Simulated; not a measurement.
## AlH3 (R-3c): converging the G0W0 gap

Wanted: a G0W0 gap for AlH3 (R-3c) that is converged in bands and cutoff, or an estimate of the limit.

Method: G0W0 on PBE, plane waves, PAW.

**1. The structure**

It takes space group R-3c (No. 167, trigonal). The conventional cell has a = 4.449 Å, b = 4.449 Å, c = 11.804 Å, α = 90.00°, β = 90.00°, γ = 120.00°. Nearest to Al lie 6 H at 1.72 Å. Nearest to H lie 2 Al at 1.72 Å. Farther neighbours are not listed.

The cell and positions come from the Crystallography Open Database and are kept as given unless a step says otherwise. The default PAW set here is soft_2. Its files were made with PBE.

**2. 153 empty bands, screening to 100 eV**

G0W0 replaces the xc potential by the self-energy, built once from these orbitals. Only a window of levels is corrected, while the sums run over the empty bands that the input names.

Contents of input.yaml:

```yaml
crystal:
  lattice:
    - [2.22465, 1.2844022764, 3.9345666667]
    - [-2.22465, 1.2844022764, 3.9345666667]
    - [0.0, -2.5688045527, 3.9345666667]
  atoms:
    - { symbol: Al, position: [0.0, 0.0, 0.0] }
    - { symbol: Al, position: [0.5, 0.5, 0.5] }
    - { symbol: H, position: [0.878, 0.622, 0.25] }
    - { symbol: H, position: [0.25, 0.878, 0.622] }
    - { symbol: H, position: [0.622, 0.25, 0.878] }
    - { symbol: H, position: [0.122, 0.378, 0.75] }
    - { symbol: H, position: [0.75, 0.122, 0.378] }
    - { symbol: H, position: [0.378, 0.75, 0.122] }
kpoints:
  mp_grid: { grid: [4, 4, 4] }
hamiltonian:
  xc: pbe
scf:
  occupations: { method: fixed }
gw:
  n_empty_bands: 153
  ecut_chi: 100.0
  qp_bands: [v2, c2]
  qp_kpoints: band_edges
  screening: { model: contour_deformation }
```

On the command line:

```bash
$ dft run input.yaml --threads 3 --pin off --max-ram 64512MiB --backend cuda --events-out ev --progress --plain --runs-dir out --devices 1 --max-vram 24GiB  # rebuilt from the run's record
```

Numbers of over 12 decimals in the logs are rounded to 6 here.

The log of the run:

```text
GPUs: using 1 of 1 available (devices: 1).
Engine: dft, x86_64-unknown-linux-gnu
Pseudopotentials: kind: paw
Pseudopotential: Al, paw, valence charge 3, recommended cutoff 420 eV (normal), Al.paw
Pseudopotential: H, paw, valence charge 1, recommended cutoff 420 eV (normal), H.paw
Functional definition: PBE
  parameter kappa = 0.804
  parameter beta = 0.066725
  exchange = pbe_x(kappa = kappa, mu = beta*pi^2/3)
  correlation = pbe_c(beta = beta)
device memory: the entry about to start is reckoned to put 0.5 GiB on a device that reports 61.9 GiB free (of which the cap on the GPU budget leaves the run 24.0 GiB)
GPU FFT provider: cuFFT
GPU libraries: cuBLAS 13.8.1, cuFFT 12.4.0, cuSOLVER 12.3.2
Crystal: 8 atoms, lattice volume = 67.454 Å³
Basis set: ecut = 420 eV, 1309 PW (Γ)
Bands: 14, of which v1, the nominal top of the filled ones, is band 6 counted from 1 (5 counted from 0)
Symmetry: 12 space group operations
Space group: R-3c (ITA 167), of the structure as read, at distance tolerance 4.1e-5 Å
k-points: 13 of 64
Non-local potential: Al, projectors of the file, l = 0: 2, l = 1: 2, l = 2: 1
Non-local potential: H, projectors of the file, l = 0: 2, l = 1: 1
PAW form: soft (Blöchl's): semilocal exchange-correlation on the pseudo side does not see the compensation charge
PAW one-centre angular grid: Al, 110 points (default); XC on 64 Gauss nodes
PAW one-centre angular grid: H, 110 points (default); XC on 64 Gauss nodes
Initial density: superposition of atomic densities (neutral atoms: chi_scale 0, normalization atom), corrected by the library's trained network
Initial wavefunctions: pseudopotential atomic-orbital guess
GPU buffer pool allocated for 32768 grid points (all kernels)
GPU transforms: local potential and band sums: pruned to the plane-wave sphere, on 32×32×32
Functional: x = pbe(κ = 0.804, μ = 0.219515), c = pbe(β = 0.066725)
SCF iter   1: F=—  HF=-1170.254984 eV  |F-HF|=—  |Δ(HF+E_count)|=         —  Δρ=6.62e-4  dr2=1.24e-4  ethr=1.77e-3  ⟨swp⟩=4.3  Hψ=953  notcnv=0  defer=61
preconditioner: auto → none  [insulator: Δε(μ)=2.309 eV  Ē_g=11.342 eV  n_scr=14 (ndim 8)  ℏωp=15.7 eV  f_vac=0.000  ε∞_Penn≈2.9]
SCF iter   2: F=—  HF=-1170.255825 eV  |F-HF|=—  |Δ(HF+E_count)|=   8.41e-4  Δρ=3.47e-4  dr2=2.81e-5  ethr=1.04e-6  ⟨swp⟩=2.2  Hψ=388  notcnv=0  defer=78
SCF iter   3: F=—  HF=-1170.256042 eV  |F-HF|=—  |Δ(HF+E_count)|=   2.16e-4  Δρ=5.18e-5  dr2=1.08e-6  ethr=2.34e-7  ⟨swp⟩=2.0  Hψ=259  notcnv=0  defer=76
SCF iter   4: F=—  HF=-1170.256043 eV  |F-HF|=—  |Δ(HF+E_count)|=   1.77e-6  Δρ=1.69e-5  dr2=1.33e-7  ethr=8.97e-9  ⟨swp⟩=2.1  Hψ=235  notcnv=0  defer=78
iter 5 did not close the SCF: its close was put off for the readings that it lacked (scf_convergence_deferred on its scf_iter line)
SCF iter   5: F=-1170.256043 eV  HF=-1170.256043 eV  |F-HF|=1.36e-9  |Δ(HF+E_count)|=   9.62e-8  Δρ=1.81e-6  dr2=1.26e-9  ethr=1.11e-9  ⟨swp⟩=2.3  Hψ=232  notcnv=0  defer=78
SCF iter   6: F=-1170.256043 eV  HF=-1170.256043 eV  |F-HF|=5.23e-12  |Δ(HF+E_count)|=   1.57e-9  Δρ=1.35e-7  dr2=7.03e-12  ethr=1.05e-11  ⟨swp⟩=5.7  Hψ=1119  notcnv=0
SCF 1 converged in 6 iterations: F = -1170.256043 eV  dr2 = 7.03e-12
  greatest PAW one-centre occupation: 0.386 electrons in one spin orbital (limit 2), on the Al atom at site 0 (counted from 0), in its partial waves of l = 0
device memory: the entry about to start is reckoned to put 0.6 GiB on a device that reports 61.9 GiB free (of which the cap on the GPU budget leaves the run 24.0 GiB)
NSCF: frozen V_eff on 13 k-points, pencils in batches of 32, up to order 56
the band table was solved once the SCF had ended and its energy, with any forces and stress, was formed, with the checks that follow a solve (1058 applications of the Hamiltonian). They found nothing against the state; the energy, forces and stress were not computed again (output.eigenvalues in the input reference)
device memory: the entry about to start is reckoned to put 3.7 GiB on a device that reports 61.9 GiB free (of which the cap on the GPU budget leaves the run 24.0 GiB)
NSCF: frozen V_eff on 13 k-points
G₀W₀ screening: q 1/13
[... further progress lines ...]
device memory: the entry about to start is reckoned to put 0.3 GiB on a device that reports 61.8 GiB free (of which the cap on the GPU budget leaves the run 24.0 GiB)
NSCF: frozen V_eff on 1 k-points
device memory: the entry about to start is reckoned to put 0.3 GiB on a device that reports 61.8 GiB free (of which the cap on the GPU budget leaves the run 24.0 GiB)
NSCF: frozen V_eff on 1 k-points
device memory: the entry about to start is reckoned to put 0.3 GiB on a device that reports 61.8 GiB free (of which the cap on the GPU budget leaves the run 24.0 GiB)
NSCF: frozen V_eff on 1 k-points
SCF converged after 6 iterations
Free energy (F): -1170.256043 eV
Harris-Foulkes:  -1170.256043 eV  (|F-HF|=5.23e-12)
Internal energy: -1170.256043 eV  (E = F + TS)
E sigma→0 (E₀):  -1170.256043 eV
Fermi energy:    1.080463 eV
--- Per-component energies (eV) ---
  E_band       = -24.805772
  E_kinetic    = 133.351435
  E_local      = -94.380378  (includes V_loc(G=0)·N_el)
  E_nonlocal   = 28.366814
  E_hartree    = 24.366419
  E_xc         = -134.927756
  E_vxc        = -129.580006  (∫ρ·V_xc dr)
  E_paw        = -937.865058  (= ΣΔE_a)
  E_vpaw       = -11.288720  (= ΣTr[D̂ρ^β])
  E_aug_tail   = -0.007770  (compensation charges beyond the density's cutoff)
  E_ewald      = -189.159750
  E_smearing   = -0.000000  (= −TS)
  E_closure    = 0.000000  (closes the sum)
  Σ components = -1170.256043   (vs F -1170.256043, Δ=0.00e0)
--- Band table (eV; the first three rows and the last of 13) ---
  k-point 0: bands = [... 2 lower, -0.6710, -0.6710, 1.0115, 1.0115, 3.3851, 7.0944, 7.0974, 7.0974, ... 4 higher]
  k-point 1: bands = [... 2 lower, -1.0492, -0.7496, 0.3592, 0.5970, 4.4305, 6.2266, 7.1182, 7.5975, ... 4 higher]
  k-point 2: bands = [... 2 lower, -0.6035, -0.6035, -0.2622, -0.2622, 5.1239, 5.1239, 8.7931, 8.7931, ... 4 higher]
  k-point 12: bands = [... 2 lower, -0.1575, -0.1575, -0.1575, -0.1575, 6.0159, 6.0159, 9.5342, 9.5342, ... 4 higher]
--- G₀W₀: contour deformation, 6 samples at zero and on the imaginary axis and 2 off it, 64 q-points, 153 empty bands' worth ---
  eigenvalues of the whole cell's RPA ε∞ on this k-mesh (on a slab, of 1 + 4πα/V) = 4.0887, 4.0887, 4.2948; static W/v taken at q = 0 is 0.240725
  bands read: the sum over 159 bands ends inside a degenerate multiplet in 3 slots, whose members it reads at an even weight; the widest, k=12: bands 157 to 160 (counted from 1) at 3/4 each
  gw.qp_kpoints: band_edges: 11 of 13 stored k-points solved, in 1 pass; an edge of the gap read off the rows below is read off those points alone
    valence top: of the k-points left out ik 7 came nearest to being solved in a further pass, in band 5 (counted from 1, as in the quasiparticle table): it holds the edge there only if its correction is more favourable than any solved in that band by at least 0.504 eV; those differ by 0.111 eV
    conduction bottom: of the k-points left out ik 7 came nearest to being solved in a further pass, in band 7 (counted from 1, as in the quasiparticle table): it holds the edge there only if its correction is more favourable than any solved in that band by at least 1.164 eV; those differ by 0.380 eV
    ik  band        ε_KS         Σx   Σc(E_QP)       V_xc       Z   E_QP_lin       E_QP  E_QP is
     0     5      1.0115   -15.6881     2.3288   -12.1361  0.7750    -0.2307    -0.2116  root
     0     6      1.0115   -15.6881     2.3288   -12.1361  0.7750    -0.2307    -0.2116  root
     0     7      3.3851    -8.1079    -3.5063   -12.4391  0.8043     4.2156     4.2100  root
     0     8      7.0944    -3.5627    -4.0555    -8.0833  0.8120     7.5618     7.5594  root
     1     5      0.3592   -15.7821     2.4807   -12.0647  0.7694    -0.8990    -0.8774  root
     1     6      0.5970   -15.8429     2.4123   -12.2030  0.7718    -0.6508    -0.6305  root
     1     7      4.4305    -7.4412    -3.6443   -11.8464  0.8032     5.1967     5.1914  root
     1     8      6.2266    -5.6891    -3.9675   -10.3318  0.8034     6.9068     6.9019  root
     2     5     -0.2622   -15.9957     2.6368   -12.1113  0.7638    -1.5337    -1.5097  root
     2     6     -0.2622   -15.9957     2.6368   -12.1113  0.7638    -1.5337    -1.5097  root
     2     7      5.1239    -6.0251    -3.7641   -10.4460  0.8079     5.7849     5.7808  root
     2     8      5.1239    -6.0251    -3.7641   -10.4460  0.8079     5.7849     5.7808  root
     3     5     -0.7863   -15.7951     2.7817   -11.7520  0.7575    -2.0750    -2.0477  root
     3     6      1.0805   -15.4198     2.2449   -11.9710  0.7767    -0.1414    -0.1234  root
     3     7      5.4933    -7.9197    -3.7808   -12.5030  0.7947     6.3025     6.2958  root
     3     8      6.9348    -4.0171    -3.9649    -8.4282  0.8105     7.3832     7.3809  root
     4     5     -0.9193   -15.8970     2.7922   -11.8712  0.7558    -2.1789    -2.1529  root
     4     6      0.9258   -15.9018     2.3304   -12.3637  0.7744    -0.3003    -0.2818  root
     4     7      6.6164    -6.3416    -4.0017   -11.0629  0.7964     7.3419     7.3359  root
     4     8      7.1780    -5.3113    -4.1069   -10.0464  0.7988     7.8109     7.8062  root
     6     5     -1.9291   -16.4434     3.3040   -11.8225  0.7409    -3.2843    -3.2460  root
     6     6      1.0584   -15.0370     2.1660   -11.6841  0.7782    -0.1457    -0.1285  root
     6     7      6.7039    -4.7210    -3.8325    -8.9986  0.8084     7.1511     7.1490  root
     6     8      8.5871    -6.6215    -4.3410   -11.7511  0.7735     9.3829     9.3758  root
[...]
11     5      0.4258   -15.9961     2.4350   -12.3520  0.7702    -0.8031    -0.7831  root
    11     6      0.4258   -15.9961     2.4350   -12.3520  0.7702    -0.8031    -0.7831  root
    11     7      7.0400    -5.0453    -4.0616    -9.7196  0.8011     7.6571     7.6527  root
    11     8      7.0400    -5.0453    -4.0616    -9.7196  0.8011     7.6571     7.6527  root
    12     5     -0.1575   -16.1161     2.6479   -12.2169  0.7641    -1.4329    -1.4088  root
    12     6     -0.1575   -16.1161     2.6479   -12.2169  0.7641    -1.4329    -1.4088  root
    12     7      6.0159    -5.9774    -3.9762   -10.6609  0.8042     6.7286     6.7232  root
    12     8      6.0159    -5.9774    -3.9762   -10.6609  0.8042     6.7286     6.7232  root
```

Wall time 3.7 s (1 × NVIDIA H100 80GB HBM3 (shared by 3 runs) with 3 threads of AMD EPYC 7R13 (Zen 3), shared host); peak memory 1.1 GiB.

This step gave:

| Property | Result |
| --- | --- |
| bands summed | 159 |
| RPA ε∞ on this mesh (eigenvalues) | 4.089, 4.089, 4.295 |
| plane waves in the screening matrix | 157 |
| q-points in the mesh | 64 |
| G0W0 gap on the mesh | 4.333 eV |
| k of the valence top | 0, 0.25, 0.25 |
| k of the conduction bottom | 0, 0, 0 |
| starting gap on the mesh | 2.305 eV |
| Z at the valence top | 0.7767 |
| Z at the conduction bottom | 0.8043 |
| least direct G0W0 gap on the computed points | 4.422 eV |

The gap on the mesh goes from 2.30 eV to 4.33 eV, a correction of +2.03 eV. Between the two edge states, bare exchange in place of the xc potential would open the gap by 7.78 eV, and correlation takes back 5.75 eV.

**3. 433 empty bands, screening to 200 eV**

Another rung: the empty bands reach about as high as the screening cutoff, so the two stay in balance.

Changes to input.yaml since step 2:

```diff
@@ -21,4 +21,4 @@
 gw:
-  n_empty_bands: 153
-  ecut_chi: 100.0
+  n_empty_bands: 433
+  ecut_chi: 200.0
   qp_bands: [v2, c2]
```

The log of the run:

```text
GPUs: using 1 of 1 available (devices: 1).
[...]
GPU FFT provider: cuFFT
GPU libraries: cuBLAS 13.8.1, cuFFT 12.4.0, cuSOLVER 12.3.2
Crystal: 8 atoms, lattice volume = 67.454 Å³
Basis set: ecut = 420 eV, 1309 PW (Γ)
Bands: 14, of which v1, the nominal top of the filled ones, is band 6 counted from 1 (5 counted from 0)
[... 1 set-up line as in the run before ...]
[...]
k-points: 13 of 64
[...]
GPU buffer pool allocated for 32768 grid points (all kernels)
[...]
SCF iter   1: F=—  HF=-1170.254984 eV  |F-HF|=—  |Δ(HF+E_count)|=         —  Δρ=6.62e-4  dr2=1.24e-4  ethr=1.77e-3  ⟨swp⟩=4.3  Hψ=953  notcnv=0  defer=61
[...]
SCF iter   6: F=-1170.256043 eV  HF=-1170.256043 eV  |F-HF|=5.23e-12  |Δ(HF+E_count)|=   1.57e-9  Δρ=1.35e-7  dr2=7.03e-12  ethr=1.05e-11  ⟨swp⟩=5.7  Hψ=1119  notcnv=0
SCF 1 converged in 6 iterations: F = -1170.256043 eV  dr2 = 7.03e-12
[...]
NSCF: frozen V_eff on 13 k-points, pencils in batches of 32, up to order 56
[...]
NSCF: frozen V_eff on 13 k-points
G₀W₀ screening: q 1/13
[... further progress lines ...]
[...]
SCF converged after 6 iterations
Free energy (F): -1170.256043 eV
[...]
Internal energy: -1170.256043 eV  (E = F + TS)
E sigma→0 (E₀):  -1170.256043 eV
Fermi energy:    1.080463 eV
[...]
--- Band table (eV; the first three rows and the last of 13) ---
  k-point 0: bands = [... 2 lower, -0.6710, -0.6710, 1.0115, 1.0115, 3.3851, 7.0944, 7.0974, 7.0974, ... 4 higher]
  k-point 1: bands = [... 2 lower, -1.0492, -0.7496, 0.3592, 0.5970, 4.4305, 6.2266, 7.1182, 7.5975, ... 4 higher]
  k-point 2: bands = [... 2 lower, -0.6035, -0.6035, -0.2622, -0.2622, 5.1239, 5.1239, 8.7931, 8.7931, ... 4 higher]
  k-point 12: bands = [... 2 lower, -0.1575, -0.1575, -0.1575, -0.1575, 6.0159, 6.0159, 9.5342, 9.5342, ... 4 higher]
[...]
0     5      1.0115   -15.6881     2.1110   -12.1361  0.7729    -0.4565    -0.4295  root
     0     6      1.0115   -15.6881     2.1110   -12.1361  0.7729    -0.4565    -0.4295  root
     0     7      3.3851    -8.1079    -3.5997   -12.4391  0.8040     4.1210     4.1166  root
     0     8      7.0944    -3.5627    -4.1131    -8.0833  0.8119     7.5036     7.5018  root
     1     5      0.3592   -15.7821     2.2825   -12.0647  0.7676    -1.1053    -1.0756  root
     1     6      0.5970   -15.8429     2.2067   -12.2030  0.7699    -0.8644    -0.8362  root
     1     7      4.4305    -7.4412    -3.7445   -11.8464  0.8027     5.0952     5.0912  root
     1     8      6.2266    -5.6891    -4.0517   -10.3318  0.8031     6.8214     6.8176  root
[...]
12     5     -0.1575   -16.1161     2.4593   -12.2169  0.7624    -1.6297    -1.5974  root
    12     6     -0.1575   -16.1161     2.4593   -12.2169  0.7624    -1.6297    -1.5974  root
    12     7      6.0159    -5.9774    -4.0585   -10.6609  0.8039     6.6451     6.6409  root
    12     8      6.0159    -5.9774    -4.0585   -10.6609  0.8039     6.6451     6.6409  root
```

Wall time 14 s (1 × NVIDIA H100 80GB HBM3 (shared by 3 runs) with 3 threads); peak memory 1.6 GiB; 20 s of CPU time.

Numbers from this step:

```yaml
bands_summed: 439
rpa_eps_infinity_on_this_mesh_eigenvalues: 4.088, 4.088, 4.293
plane_waves_in_the_screening_matrix: 429
q_points_in_the_mesh: 64
g0w0_gap_on_the_mesh: 4.449 eV
k_of_the_valence_top: 0, -0.5, -0.5
k_of_the_conduction_bottom: 0, 0, 0
starting_gap_on_the_mesh: 2.305 eV
z_at_the_valence_top: 0.7762
z_at_the_conduction_bottom: 0.8040
least_direct_g0w0_gap_on_the_computed_points: 4.546 eV
```

Against the run with 4×4×4 mesh, 153 empty bands, screening to 100 eV, the gap moves by +0.12 eV.

**4. Changing the frequency model: 4×4×4 mesh, 433 empty bands, screening to 200 eV, plasmon pole**

A plasmon pole stands in for the full frequency dependence of the screening; this run shows what that costs in accuracy.

Changes to input.yaml since step 3:

```diff
@@ -25,2 +25,2 @@
   qp_kpoints: band_edges
-  screening: { model: contour_deformation }
+  screening: { model: godby_needs }
```

The log of the run:

```text
GPUs: using 1 of 1 available (devices: 1).
[...]
GPU FFT provider: cuFFT
GPU libraries: cuBLAS 13.8.1, cuFFT 12.4.0, cuSOLVER 12.3.2
Crystal: 8 atoms, lattice volume = 67.454 Å³
Basis set: ecut = 420 eV, 1309 PW (Γ)
Bands: 14, of which v1, the nominal top of the filled ones, is band 6 counted from 1 (5 counted from 0)
[... 1 set-up line as in the run before ...]
[...]
k-points: 13 of 64
[...]
1     8      6.2266    -5.6891    -4.0029   -10.3318  0.8072     6.8699     6.8664  root
[...]
12     5     -0.1575   -16.1161     2.5148   -12.2169  0.7708    -1.5615    -1.5419  root
    12     6     -0.1575   -16.1161     2.5148   -12.2169  0.7708    -1.5615    -1.5419  root
    12     7      6.0159    -5.9774    -4.0082   -10.6609  0.8078     6.6946     6.6912  root
    12     8      6.0159    -5.9774    -4.0082   -10.6609  0.8078     6.6946     6.6912  root
[key lines of the parts left out:]
SCF converged after 6 iterations
Free energy (F): -1170.256043 eV
Fermi energy:    1.080463 eV
```

Wall time 15 s (1 × NVIDIA H100 80GB HBM3 (shared by 3 runs) with 3 threads); peak memory 2.3 GiB.

This step gave:

```yaml
bands_summed: 439
plasmon_pole_fit_frequency: 15.66 eV
rpa_eps_infinity_on_this_mesh_eigenvalues: 4.088, 4.088, 4.293
plane_waves_in_the_screening_matrix: 429
g0w0_gap_on_the_mesh: 4.435 eV
k_of_the_valence_top: 0, -0.5, -0.5
k_of_the_conduction_bottom: 0, 0, 0
starting_gap_on_the_mesh: 2.305 eV
least_direct_g0w0_gap_on_the_computed_points: 4.530 eV
```

Against the run with 4×4×4 mesh, 433 empty bands, screening to 200 eV, the gap moves by −0.013 eV.

**5. Convergence and cost**

Times are wall times on 1 × NVIDIA H100 80GB HBM3 (shared by 3 runs) with 3 threads of AMD EPYC 7R13 (Zen 3), shared host, good to a factor of about two.

```tsv
mesh	files	frequency	bands summed	cutoff (eV)	start (eV)	G0W0 (eV)	time	host memory (GiB)
4×4×4	default PAW	contour deformation	159	100	2.305	4.333	3.7 s	1.1
4×4×4	default PAW	contour deformation	439	200	2.305	4.449	14 s	1.6
4×4×4	default PAW	plasmon pole	439	200	2.305	4.435	15 s	2.3
```

How the two edges are built up, in eV (the quasiparticle level is the starting level plus Σx plus Σc less Vxc):

```tsv
run	edge	start	Σx	Σc	Vxc	Z	QP
159 bands	valence top	1.08	-15.42	2.24	-11.97	0.78	-0.12
159 bands	conduction bottom	3.39	-8.11	-3.51	-12.44	0.80	4.21
439 bands	valence top	1.06	-15.04	1.96	-11.68	0.78	-0.33
439 bands	conduction bottom	3.39	-8.11	-3.60	-12.44	0.80	4.12
```

 Where G0W0 reorders the edges (439 bands), the two states listed lie further apart at the start than the starting gap.

**6. Summary of results**

```json
{"159 bands, 100 eV": "4.333 eV", "439 bands, 200 eV": "4.449 eV", "mesh and start": "4×4×4, PBE"}
```

What this shows: From 159 to 439 bands the gap moves by +0.12 eV while the time grows 3.7-fold. The states at the edges change along the series or lie close to crossing, so no limit is drawn from it. The plasmon-pole model gives −0.01 eV against contour deformation, 1 % of the correction, and saved no time in this program.

[Paths, hosts, dates, memory and timing lines, banners, echoed tables and standing remarks are left out of the program output.]

[Logs are printed without paths, hosts, clocks, repeated set-up lines and the standing remarks that a program may print on its own settings, such as how far it seeks lower states.]

[Runs of the session that timed out or met a known fault of the program may be left out.]

[Cells called generated may have been cut or substituted from an entry of the Crystallography Open Database or the Materials Project.]

[Hosts, paths, dates, database ids (printed as entryN), source tags and the programs' standing remarks are cut or masked in the printed files.]
